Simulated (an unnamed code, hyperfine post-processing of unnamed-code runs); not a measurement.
# 25Mg NMR of paramagnetic MgV2O4

How far does V shift the 25Mg and 17O resonances of MgV2O4 at 340 K?

Program: the unnamed code. Level of theory: DFT, PBEsol+U, plane-wave PAW, default files (PAW set soft_2), collinear spin, scalar-relativistic. Results are calculated unless marked as measured.

### Step 1. The structure

The structure is triclinic, space group P-1 (No. 2). Conventional cell: a = 3.053 Å, b = 5.232 Å, c = 5.270 Å, α = 103.84°, β = 106.67°, γ = 90.10°. Nearest to V lie 6 O at 1.98 to 2.13 Å. Nearest to Mg lie 6 O at 2.09 to 2.17 Å. O has 3 V at 2.07 to 2.13 Å and 2 Mg at 2.17 Å nearest. O has 3 V at 1.98 to 2.02 Å and 1 Mg at 2.09 Å nearest. Farther neighbours and most contacts between anions are not listed.

The cell is a computed entry of the Materials Project; it need not be the form that is stable at ambient conditions. The atoms were relaxed beforehand at this level of theory at fixed cell, with all moments parallel.

### Step 2. Saturated spin state

The hyperfine field is read from the state with all V moments parallel, which stands for the saturated paramagnet. A Hubbard U holds the open shell closer to the ion than the plain functional does, which changes how much spin reaches the ligands.

File input.yaml:

```yaml
crystal:
  lattice:
    - [3.0532230145, 0.0, 0.0]
    - [-0.0094141091, 5.2316218701, 0.0]
    - [-1.5117950865, -1.2634310359, 4.8879573078]
  atoms:
    - { symbol: V, position: [0.232103951, 0.2363010082, 0.4629368948], spin: 2.0 }
    - { symbol: V, position: [0.767896049, 0.7636989918, 0.5370631052], spin: 2.0 }
    - { symbol: Mg, position: [0.0, 0.5, 0.0] }
    - { symbol: O, position: [0.6306499616, 0.3976663618, 0.2613027019] }
    - { symbol: O, position: [0.1565210473, 0.8494456453, 0.3122171589] }
    - { symbol: O, position: [0.3693500384, 0.6023336382, 0.7386972981] }
    - { symbol: O, position: [0.8434789527, 0.1505543547, 0.6877828411] }
magnetization:
  spin_polarized: true
kpoints:
  mp_grid: { grid: [8, 5, 5] }
scf:
  lower_state_search: "off"
  occupations: { method: fermi_dirac, width: 0.02 }
hamiltonian:
  xc: pbesol
  hubbard: [{ species: V, l: d, u_eff: 3.25 }]
output:
  efg:
    contact_densities: true
    quadrupole_moments_barn: { V: -0.052, Mg: 0.1994, O: -0.02558 }
  forces: false
  write_density: true
  write_potential: true
  elf: true
  volumetric_format: npy
```

On the command line:

```sh
dft run input.yaml --threads 4 --pin off --max-ram 8192MiB --backend cpu --events-out ev --progress --plain --runs-dir out
```

Numbers of over 12 decimals in the logs are rounded to 6 here.

Log:

```text
[a pick of lines, long numbers rounded; other set-up, energy and force rows are left out]
Functional definition: PBEsol
Crystal: 7 atoms, lattice volume = 78.077 Å³
Basis set: ecut = 420 eV, 1521 PW (Γ)
Symmetry: 2 space group operations
Magnetic group: BNS 2.4 (UNI 4), of the structure as read, at distance tolerance 4.3e-5 Å
k-points: 101 of 200
Functional: x = pbesol(κ = 0.804, μ = 0.123457), c = pbesol(β = 0.046)
SCF iter   1: F=—  HF=-9926.939188 eV  |F-HF|=—  |Δ(HF+E_count)|=         —  Δρ=6.80e-2 (↑6.80e-2 ↓3.91e-2)  dr2=8.57e0  dr2_m=4.54e-1  M=4.000 μB ∫|m|=5.091 μB  β_m=1.00  ethr=3.10e-3  ⟨swp⟩=6.6  Hψ=32765  notcnv=0
preconditioner: auto → Kerker (q_TF=auto, 2.611 Å⁻¹)  [metal: Δε(μ)=0.003 eV  Ē_g=9.663 eV  σ=0.020 eV  W_gap=0.04  n_scr=28 (ndim 8)  ℏωp=25.2 eV  f_vac=0.032  D(μ)=6.15/eV (n_scr^D=68)]
SCF iter   2: F=—  HF=-9926.675472 eV  |F-HF|=—  |Δ(HF+E_count)|=   2.64e-1  Δρ=2.42e-2 (↑2.42e-2 ↓2.19e-2)  dr2=1.94e0  dr2_m=3.07e-2  M=4.000 μB ∫|m|=4.937 μB  β_m=0.30  ethr=3.10e-3  ⟨swp⟩=2.5  Hψ=14933  notcnv=0  defer=593
SCF iter   3: F=—  HF=-9926.892310 eV  |F-HF|=—  |Δ(HF+E_count)|=   2.17e-1  Δρ=2.10e-2 (↑2.10e-2 ↓1.43e-2)  dr2=9.96e-1  dr2_m=5.69e-2  M=4.000 μB ∫|m|=4.808 μB  β_m=0.30  ethr=3.10e-3  ⟨swp⟩=2.0  Hψ=8367  notcnv=0  defer=593
SCF iter   4: F=—  HF=-9926.969231 eV  |F-HF|=—  |Δ(HF+E_count)|=   7.69e-2  Δρ=1.16e-2 (↑1.16e-2 ↓1.01e-2)  dr2=1.78e-1  dr2_m=5.32e-2  M=4.000 μB ∫|m|=4.707 μB  β_m=0.30  ethr=1.66e-3  ⟨swp⟩=2.7  Hψ=14600  notcnv=0  defer=590
SCF iter   5: F=—  HF=-9927.181025 eV  |F-HF|=—  |Δ(HF+E_count)|=   2.12e-1  Δρ=1.68e-2 (↑1.68e-2 ↓7.19e-3)  dr2=1.44e-1  dr2_m=8.41e-2  M=4.000 μB ∫|m|=4.620 μB  β_m=0.30  ethr=2.97e-4  ⟨swp⟩=2.1  Hψ=8805  notcnv=0  defer=588
SCF iter   6: F=—  HF=-9927.401074 eV  |F-HF|=—  |Δ(HF+E_count)|=   2.20e-1  Δρ=1.31e-2 (↑1.31e-2 ↓8.07e-3)  dr2=4.02e-2  dr2_m=7.05e-2  M=4.000 μB ∫|m|=4.557 μB  β_m=0.30  ethr=2.40e-4  ⟨swp⟩=3.2  Hψ=14010  notcnv=0  defer=586
SCF iter   7: F=—  HF=-9927.620061 eV  |F-HF|=—  |Δ(HF+E_count)|=   2.19e-1  Δρ=1.18e-2 (↑1.18e-2 ↓6.59e-3)  dr2=2.56e-2  dr2_m=5.53e-2  M=4.000 μB ∫|m|=4.490 μB  β_m=0.30  ethr=6.70e-5  ⟨swp⟩=2.4  Hψ=10356  notcnv=0  defer=586
SCF iter   8: F=—  HF=-9927.773076 eV  |F-HF|=—  |Δ(HF+E_count)|=   1.53e-1  Δρ=7.81e-3 (↑6.38e-3 ↓7.81e-3)  dr2=6.73e-3  dr2_m=3.45e-2  M=4.000 μB ∫|m|=4.440 μB  β_m=0.30  ethr=4.27e-5  ⟨swp⟩=3.2  Hψ=14519  notcnv=0  defer=591
SCF iter   9: F=—  HF=-9927.871090 eV  |F-HF|=—  |Δ(HF+E_count)|=   9.80e-2  Δρ=6.64e-3 (↑6.64e-3 ↓5.36e-3)  dr2=4.05e-3  dr2_m=2.52e-2  M=4.000 μB ∫|m|=4.383 μB  β_m=0.30  ethr=1.12e-5  ⟨swp⟩=2.5  Hψ=12619  notcnv=0  defer=599
SCF iter  10: F=—  HF=-9927.932509 eV  |F-HF|=—  |Δ(HF+E_count)|=   6.14e-2  Δρ=5.48e-3 (↑5.48e-3 ↓4.33e-3)  dr2=3.44e-3  dr2_m=1.68e-2  M=4.000 μB ∫|m|=4.344 μB  β_m=0.30  ethr=6.75e-6  ⟨swp⟩=2.5  Hψ=13320  notcnv=0  defer=601
[...]
SCF iter  20: F=—  HF=-9928.030410 eV  |F-HF|=—  |Δ(HF+E_count)|=   1.09e-3  Δρ=2.42e-4 (↑2.42e-4 ↓4.08e-5)  dr2=2.86e-5  dr2_m=9.49e-6  M=4.000 μB ∫|m|=4.188 μB  β_m=1.00  ethr=1.01e-7  ⟨swp⟩=2.7  Hψ=14420  notcnv=0  defer=619
SCF iter  21: F=—  HF=-9928.030940 eV  |F-HF|=—  |Δ(HF+E_count)|=   5.31e-4  Δρ=3.64e-4 (↑3.64e-4 ↓2.85e-5)  dr2=4.04e-5  dr2_m=2.35e-5  M=4.000 μB ∫|m|=4.188 μB  β_m=1.00  ethr=4.76e-8  ⟨swp⟩=3.0  Hψ=18790  notcnv=0  defer=624  recentre
SCF iter  22: F=—  HF=-9928.030820 eV  |F-HF|=—  |Δ(HF+E_count)|=   1.21e-4  Δρ=3.39e-4 (↑3.39e-4 ↓4.82e-5)  dr2=3.91e-5  dr2_m=1.95e-5  M=4.000 μB ∫|m|=4.189 μB  β_m=0.76  ethr=4.76e-8  ⟨swp⟩=2.6  Hψ=14403  notcnv=0  defer=624
SCF iter  23: F=—  HF=-9928.031030 eV  |F-HF|=—  |Δ(HF+E_count)|=   2.10e-4  Δρ=1.66e-4 (↑1.66e-4 ↓1.15e-5)  dr2=6.89e-6  dr2_m=4.72e-6  M=4.000 μB ∫|m|=4.189 μB  β_m=0.88  ethr=4.76e-8  ⟨swp⟩=2.4  Hψ=13585  notcnv=0  defer=624
SCF iter  24: F=—  HF=-9928.031059 eV  |F-HF|=—  |Δ(HF+E_count)|=   2.96e-5  Δρ=1.78e-4 (↑1.78e-4 ↓1.92e-5)  dr2=1.22e-5  dr2_m=5.17e-6  M=4.000 μB ∫|m|=4.189 μB  β_m=0.94  ethr=1.15e-8  ⟨swp⟩=2.1  Hψ=13361  notcnv=0  defer=620
SCF iter  25: F=—  HF=-9928.031097 eV  |F-HF|=—  |Δ(HF+E_count)|=   3.76e-5  Δρ=9.55e-5 (↑9.55e-5 ↓5.26e-5)  dr2=7.16e-6  dr2_m=1.43e-6  M=4.000 μB ∫|m|=4.189 μB  β_m=0.93  ethr=1.15e-8  ⟨swp⟩=2.4  Hψ=13273  notcnv=0  defer=620
SCF iter  26: F=—  HF=-9928.031099 eV  |F-HF|=—  |Δ(HF+E_count)|=   1.96e-6  Δρ=1.06e-4 (↑1.06e-4 ↓1.50e-5)  dr2=5.01e-6  dr2_m=1.87e-6  M=4.000 μB ∫|m|=4.189 μB  β_m=0.96  ethr=1.15e-8  ⟨swp⟩=2.0  Hψ=13181  notcnv=0  defer=620
SCF iter  27: F=—  HF=-9928.031111 eV  |F-HF|=—  |Δ(HF+E_count)|=   1.23e-5  Δρ=2.08e-5 (↑2.08e-5 ↓9.23e-6)  dr2=7.35e-7  dr2_m=5.56e-8  M=4.000 μB ∫|m|=4.189 μB  β_m=0.98  ethr=8.35e-9  ⟨swp⟩=2.0  Hψ=13142  notcnv=0  defer=618
SCF iter  28: F=—  HF=-9928.031112 eV  |F-HF|=—  |Δ(HF+E_count)|=   1.36e-6  Δρ=1.00e-5 (↑1.00e-5 ↓6.22e-6)  dr2=2.89e-7  dr2_m=1.29e-8  M=4.000 μB ∫|m|=4.189 μB  β_m=0.99  ethr=1.23e-9  ⟨swp⟩=2.0  Hψ=13136  notcnv=0  defer=618
SCF iter  29: F=-9928.031113 eV  HF=-9928.031113 eV  |F-HF|=3.99e-8  |Δ(HF+E_count)|=   1.89e-7  Δρ=6.02e-6 (↑6.02e-6 ↓4.91e-6)  dr2=9.44e-8  dr2_m=1.91e-9  M=4.000 μB ∫|m|=4.189 μB  ethr=1.67e-10  ⟨swp⟩=7.8  Hψ=28184  notcnv=0
SCF 1 converged in 29 iterations: F = -9928.031113 eV  dr2 = 9.44e-8
SCF converged after 29 iterations
Magnetization: 4.0000 μB (32.0000 up, 28.0000 down)
Absolute magnetization: 4.1905 μB (∫|ρ↑−ρ↓|, with the PAW one-centre terms)
Per-site moments (μB) at R_I (Å): [(1.536167, 0.815072), (1.536167, 0.815072), (0.00140719, 0.863742), (-0.00396927, 0.852479), (-0.017698, 0.815072), (-0.00396927, 0.852479), (-0.017698, 0.815072)]
Free energy (F): -9928.031113 eV
Fermi energy:    10.228083 eV
--- PAW observables at the nuclei: V_zz in 10²¹ V/m², potentials from the cell's mean, atoms counted from 1 ---
  atom   1  V  V_zz =    -7.879205   η = 0.5848   by run symmetry: allowed   C_q = +9.9070 MHz
            electrostatic potential = -2689.759350 V   contact ρ = 65836.905170 e/Å³   contact ρ_s (e/Å³): all electrons -1.130290, valence +2.145497
  atom   2  V  V_zz =    -7.879205   η = 0.5848   by run symmetry: allowed   C_q = +9.9070 MHz
            electrostatic potential = -2689.759350 V   contact ρ = 65836.905170 e/Å³   contact ρ_s (e/Å³): all electrons -1.130290, valence +2.145497
  atom   3  Mg V_zz =    -1.022547   η = 0.3991   by run symmetry: allowed   C_q = -4.9302 MHz
            electrostatic potential = -1104.007299 V   contact ρ = 7761.526379 e/Å³   contact ρ_s (e/Å³): all electrons +0.130077, valence +0.129637
  atom   4  O  V_zz =    -1.193619   η = 0.0694   by run symmetry: allowed   C_q = +0.7383 MHz
            electrostatic potential = -623.361017 V   contact ρ = 2142.480153 e/Å³   contact ρ_s (e/Å³): all electrons -0.050045, valence -0.059769
  atom   5  O  V_zz =    -0.511981   η = 0.9561   by run symmetry: allowed   C_q = +0.3167 MHz
            electrostatic potential = -623.619276 V   contact ρ = 2142.711353 e/Å³   contact ρ_s (e/Å³): all electrons -0.173265, valence -0.206087
  atom   6  O  V_zz =    -1.193619   η = 0.0694   by run symmetry: allowed   C_q = +0.7383 MHz
            electrostatic potential = -623.361017 V   contact ρ = 2142.480153 e/Å³   contact ρ_s (e/Å³): all electrons -0.050045, valence -0.059769
  atom   7  O  V_zz =    -0.511981   η = 0.9561   by run symmetry: allowed   C_q = +0.3167 MHz
            electrostatic potential = -623.619276 V   contact ρ = 2142.711353 e/Å³   contact ρ_s (e/Å³): all electrons -0.173265, valence -0.206087
--- Band table (eV; the first three rows and the last of 202) ---
  k-point 0 ↑: bands = ["-64.5721", "-55.3893", "-55.3585", "-31.5458", "-31.5110", "-31.4999", "-29.6610", "-29.4372", "-29.3534", "-29.3294", "-29.0592", "-29.0034", "-9.5846", "-8.2829", "-8.0902", "-8.0834", "2.7218", "3.4001", "4.5629", "4.7573", "4.9653", "5.1924", "5.2880", "6.1641", "6.2775", "7.1149", "7.3416", "7.3638", "8.3054", "8.3730", "8.5368", "8.9289", "11.0522", "11.6325", "12.9523", "13.0912", "13.4008", "13.4232", "13.5625"]
  k-point 1 ↑: bands = ["-64.5718", "-55.3893", "-55.3586", "-31.5457", "-31.5110", "-31.4999", "-29.6608", "-29.4375", "-29.3538", "-29.3292", "-29.0592", "-29.0034", "-9.5149", "-8.3099", "-8.1681", "-8.0741", "2.9742", "3.3201", "4.4742", "4.7749", "5.0484", "5.3226", "5.3372", "6.1238", "6.3706", "6.6827", "7.2020", "7.3012", "8.3131", "8.4226", "8.4733", "8.9244", "11.0913", "11.6200", "13.0939", "13.4252", "13.4413", "13.4697", "13.5883"]
  k-point 2 ↑: bands = ["-64.5713", "-55.3893", "-55.3586", "-31.5456", "-31.5110", "-31.5000", "-29.6605", "-29.4380", "-29.3544", "-29.3289", "-29.0592", "-29.0034", "-9.3743", "-8.4575", "-8.1634", "-8.1123", "3.1184", "3.6333", "4.4490", "4.8044", "5.1020", "5.3880", "5.5338", "5.7212", "6.0494", "6.6221", "7.0242", "7.2356", "8.3219", "8.4019", "8.4438", "8.9171", "11.1496", "11.6066", "13.1868", "13.3766", "13.4687", "13.4778", "14.7031"]
  k-point 100 ↓: bands = ["-64.5684", "-53.4637", "-53.4634", "-31.5422", "-31.5393", "-31.4963", "-28.0476", "-28.0422", "-27.4239", "-27.4193", "-26.9917", "-26.9907", "-8.3513", "-8.2840", "-8.1428", "-8.0944", "3.2677", "3.5455", "4.3587", "4.6450", "5.6882", "5.7507", "5.8233", "5.9233", "6.4223", "6.4712", "6.6510", "6.7957", "12.0678", "12.1900", "13.6538", "13.6919", "14.0570", "14.0931", "14.2081", "14.4255", "14.5492", "14.6002", "17.5826"]
Occupation matrices written to <dir>
```

Elapsed: 25 s, on 4 threads of Arm Neoverse V2, shared host; peak memory 0.83 GiB; 94 s of CPU time.

The cell holds 4.00 μB on 2 V, so S = 1.00. The contact field is B = (2μ₀/3) μB ρ_s, 7.769 T for 1 e/Å³, and A_iso = γB/(2πS) sums over all ions. The valence part leaves out the polarisation of the shells that the files keep in the core (H has none; for Li and Na most or all inner electrons count as valence):

```
site  atom  atoms in cell                                                           links to V  field (T)  valence part (T)  A_iso (MHz)
  Mg     3              1  12 V through links of 88 to 95° (8), 98° (4), 155° (2) and 170° (4)       1.01              1.01        -2.64
O(1)     4              2                                      bonded to 3 V at 2.07 to 2.13 Å     -0.389            -0.464         2.25
O(2)     5              2                                      bonded to 3 V at 1.98 to 2.02 Å      -1.35             -1.60         7.77
```

Spin density in the ac plane at fractional y = 0.151, with atoms of O within 0.2 Å of it.

Values in e/Å³, 24 rows by 16 columns, each cell a mean:
```
 0.00  0.00  0.00  0.00  0.00  0.00  0.00  0.00  0.00  0.00  0.00  0.00  0.00  0.00  0.00  0.00
 0.00  0.00  0.00  0.00  0.00  0.00  0.00  0.00  0.00  0.00  0.00  0.00  0.00  0.00  0.00  0.00
 0.00  0.00  0.00  0.00  0.00  0.00  0.00  0.00  0.00  0.00  0.00  0.00  0.00  0.00  0.00  0.00
 0.00  0.00  0.00  0.00  0.00  0.00  0.00  0.00  0.00  0.00  0.00  0.00  0.00  0.00  0.00  0.00
 0.00  0.00  0.00  0.00  0.00  0.00  0.00  0.00  0.00  0.00  0.00  0.00  0.00  0.00  0.00  0.00
 0.00 -0.01  0.00  0.00  0.00  0.01  0.01  0.01  0.00  0.00  0.00 -0.01 -0.01  0.00  0.01  0.00
-0.01  0.00  0.00  0.01  0.02  0.02  0.03  0.02  0.01  0.00  0.00 -0.01 -0.01 -0.01 -0.01  0.00
 0.00  0.00  0.01  0.03  0.05  0.06  0.06  0.04  0.02  0.01  0.00  0.00 -0.02 -0.06 -0.05 -0.01
 0.01  0.01  0.03  0.07  0.12  0.14  0.12  0.07  0.03  0.02  0.01 -0.01 -0.05 -0.09 -0.06 -0.01
 0.01  0.02  0.05  0.13  0.25  0.28  0.17  0.07  0.03  0.02  0.01 -0.01 -0.04 -0.05 -0.02  0.00
 0.03  0.04  0.07  0.20  0.37  0.34  0.16  0.06  0.04  0.03  0.01  0.00 -0.02 -0.02  0.00  0.02
 0.12  0.19  0.26  0.34  0.42  0.39  0.29  0.18  0.11  0.06  0.03  0.01  0.00  0.01  0.03  0.06
 0.33  0.62  0.72  0.60  0.59  0.74  0.70  0.41  0.18  0.08  0.04  0.02  0.01  0.03  0.06  0.14
 0.55  0.94  0.92  0.65  0.71  0.98  0.85  0.43  0.18  0.08  0.04  0.02  0.02  0.04  0.10  0.22
 0.48  0.69  0.54  0.34  0.49  0.67  0.52  0.25  0.12  0.05  0.03  0.02  0.03  0.05  0.11  0.23
 0.24  0.28  0.18  0.13  0.22  0.26  0.19  0.11  0.06  0.03  0.02  0.02  0.03  0.04  0.09  0.15
 0.10  0.11  0.10  0.10  0.10  0.09  0.06  0.04  0.02  0.01  0.01  0.01  0.02  0.03  0.05  0.07
 0.06  0.07  0.07  0.07  0.05  0.04  0.03  0.02  0.01  0.01  0.01  0.01  0.01  0.02  0.03  0.04
 0.03  0.04  0.04  0.04  0.03  0.02  0.01  0.01  0.00  0.00  0.00  0.00  0.01  0.01  0.02  0.02
 0.02  0.02  0.02  0.02  0.01  0.01  0.01  0.00  0.00  0.00  0.00  0.00  0.00  0.01  0.01  0.02
 0.01  0.01  0.01  0.01  0.01  0.00  0.00  0.00  0.00  0.00  0.00  0.00  0.00  0.00  0.01  0.01
 0.01  0.01  0.01  0.00  0.00  0.00  0.00  0.00  0.00  0.00  0.00  0.00  0.00  0.00  0.00  0.01
 0.00  0.00  0.00  0.00  0.00  0.00  0.00  0.00  0.00  0.00  0.00  0.00  0.00  0.00  0.00  0.00
 0.00  0.00  0.00  0.00  0.00  0.00  0.00  0.00  0.00  0.00  0.00  0.00  0.00  0.00  0.00  0.00
```
Columns run along a (3.1 Å), rows up along c (5.3 Å). Atoms in or near the plane, at fractional coordinates: O at (0.84, 0.69).

### Step 3. Spin flips

Above the ordering point the moments are not free: their couplings set the Weiss constant, which scales every shift. Reversing one ion measures these couplings, and shows at once how much of each shift that ion sends.

input.yaml, the sections that differ from step 2:

```yaml
crystal:
  lattice:
    - [3.0532230145, 0.0, 0.0]
    - [-0.0094141091, 5.2316218701, 0.0]
    - [-1.5117950865, -1.2634310359, 4.8879573078]
  atoms:
    - { symbol: V, position: [0.232103951, 0.2363010082, 0.4629368948], spin: -1.5 }
    - { symbol: V, position: [0.767896049, 0.7636989918, 0.5370631052], spin: 1.5 }
    - { symbol: Mg, position: [0.0, 0.5, 0.0] }
    - { symbol: O, position: [0.6306499616, 0.3976663618, 0.2613027019] }
    - { symbol: O, position: [0.1565210473, 0.8494456453, 0.3122171589] }
    - { symbol: O, position: [0.3693500384, 0.6023336382, 0.7386972981] }
    - { symbol: O, position: [0.8434789527, 0.1505543547, 0.6877828411] }
output:
  efg:
    contact_densities: true
    quadrupole_moments_barn: { V: -0.052, Mg: 0.1994, O: -0.02558 }
  forces: false
# magnetization, kpoints, scf, hamiltonian: as in step 2
```

Log:

```text
[a pick of lines, long numbers rounded; other set-up, energy and force rows are left out]
[...]
atom   1  V  V_zz =    +7.327286   η = 0.9812   by run symmetry: allowed   C_q = -9.2130 MHz
[...]
atom   2  V  V_zz =    +7.327261   η = 0.9812   by run symmetry: allowed   C_q = -9.2130 MHz
[...]
atom   3  Mg V_zz =    -1.031747   η = 0.4011   by run symmetry: allowed   C_q = -4.9745 MHz
[...]
atom   4  O  V_zz =    -1.464438   η = 0.1230   by run symmetry: allowed   C_q = +0.9058 MHz
[...]
atom   5  O  V_zz =    +0.592746   η = 0.5355   by run symmetry: allowed   C_q = -0.3666 MHz
[...]
atom   6  O  V_zz =    -1.464429   η = 0.1230   by run symmetry: allowed   C_q = +0.9058 MHz
[...]
atom   7  O  V_zz =    +0.592748   η = 0.5355   by run symmetry: allowed   C_q = -0.3666 MHz
[...]
Occupation matrices written to <dir>
```

The job ended after 39 s (4 threads; peak memory 0.79 GiB; 2.5 min of CPU time).

The parallel state has -9928.0311 eV at zero smearing. Each flip reverses one ion with all its periodic images. It gives an energy and, by half the change of the contact field, the share of that set of ions in each shift at 340 K (ppm; atoms of one site can get unlike shares):

```
atom reversed  energy (eV)  change (meV)    Mg         O(1)           O(2)
           V1   -9928.0434         -12.3  1330  -589 / -436  -1950 / -1590
```

In mean-field theory Θ = ΔE (S + 1) / (6 S k_B): Θ = -48 K. Couplings between an ion and its own images are missing, and in this cell images lie no farther than 1.2 times the shortest distance between magnetic ions, so couplings that may matter are lost and this Θ is not relied on. Θ = 0 is used for the shifts.

### Step 4. The ladder of functionals

Spin transfer to the ligands hangs on how far the functional delocalises the open shell, so other levels show how much the fields depend on it.

Contact fields (T) with all moments parallel; times on 4 threads of Arm Neoverse V2, shared host. Each level takes the cutoff that its files ask for.

```
              level  moment (μB)  time     Mg    O(1)     O(2)
PBEsol +U V 3.25 eV         4.00  25 s   1.01  -0.389    -1.35
             r2SCAN         4.00  56 s   1.02    1.03    0.107
   r2SCAN +U V 2 eV         4.00  64 s  0.709   0.775  -0.0750
```

### Step 5. From fields to shifts

The shift is δ = B · g μB (S + 1) / (3 k_B (T − Θ)) with g = 2; at 340 K and Θ = 0 K one tesla gives 2634 ppm. The anisotropy is a sum over point dipoles on the V ions, scaled alike; on atoms bound to V, spin in their own p shell adds an anisotropy that this leaves out.

```
site  nucleus  δ_iso (ppm)  with the calculated Θ  reduced anisotropy (ppm)  asymmetry
  Mg     25Mg         2660                   2340                       807       0.20
O(1)      17O        -1020                   -899                      -252       0.82
O(2)      17O        -3550                  -3110                      -614       0.17
```

The reduced anisotropy is δ_zz − δ_iso, with zz the principal value farthest from δ_iso. The Weiss constant adds its own doubt: exchange couplings from semilocal functionals with a U can miss even their sign, and a Θ lower by 100 K would lower every shift by 23 %.

### Step 6. Results

```json
{
 "spin of V": "1.00",
 "Weiss constant, mean field (rough, not used)": "-48 K",
 "25Mg contact shift at 340 K, Θ = 0 K": "2660 ppm",
 "17O contact shift at 340 K, Θ = 0 K": "-1020, -3550 ppm"
}
```

At 340 K the V moments shift 25Mg on Mg by 2660 ppm, 17O on O(1) by -1020 ppm and 17O on O(2) by -3550 ppm, scaled with a pure Curie law. No measured Weiss constant is at hand, and the one from single flips is too rough to scale with, so the shifts are given for a pure Curie law; each 30 K of Θ would move them by about 9 %. The flip reverses only 4 of the 6 nearest couplings; if all are alike and farther ones are small, Θ would be near -71 K, and at 340 K every shift would be 0.83 times the value at Θ = 0. The calculated Θ of -48 K would multiply them by 0.88. Over the levels shown that keep the moment, the field at Mg runs from 0.709 T (r2SCAN +U V 2 eV) to 1.02 T (r2SCAN); among the sites in the table it changes sign at O(1) and O(2). On O(1) and O(2) the levels differ even in sign, so neither size nor sign of that shift is settled. 2 further runs of this session (trial settings, or flips that did not finish) are not shown. All this holds only well above the ordering temperature and the strongest exchange, neither of which is computed. The orbital (chemical) shift and the pseudocontact shift from g anisotropy are not included. The moment is taken as spin only; V in this state can carry an orbital part, which tends to lower the real effective moment. For anions bound to the magnetic ion the point-dipole anisotropy lacks the spin in their own p orbitals, and their lines are broad and relax fast. The dipole sum is for a spherical crystallite; bulk susceptibility, which broadens real lines, and quadrupolar couplings are left out.

[Logs are printed without paths, hosts, clocks, repeated set-up lines and the standing remarks that a program may print on its own settings, such as how far it seeks lower states.]

[Hosts, paths, dates, database ids (printed as entryN), source tags and the programs' standing remarks are cut or masked in the printed files.]
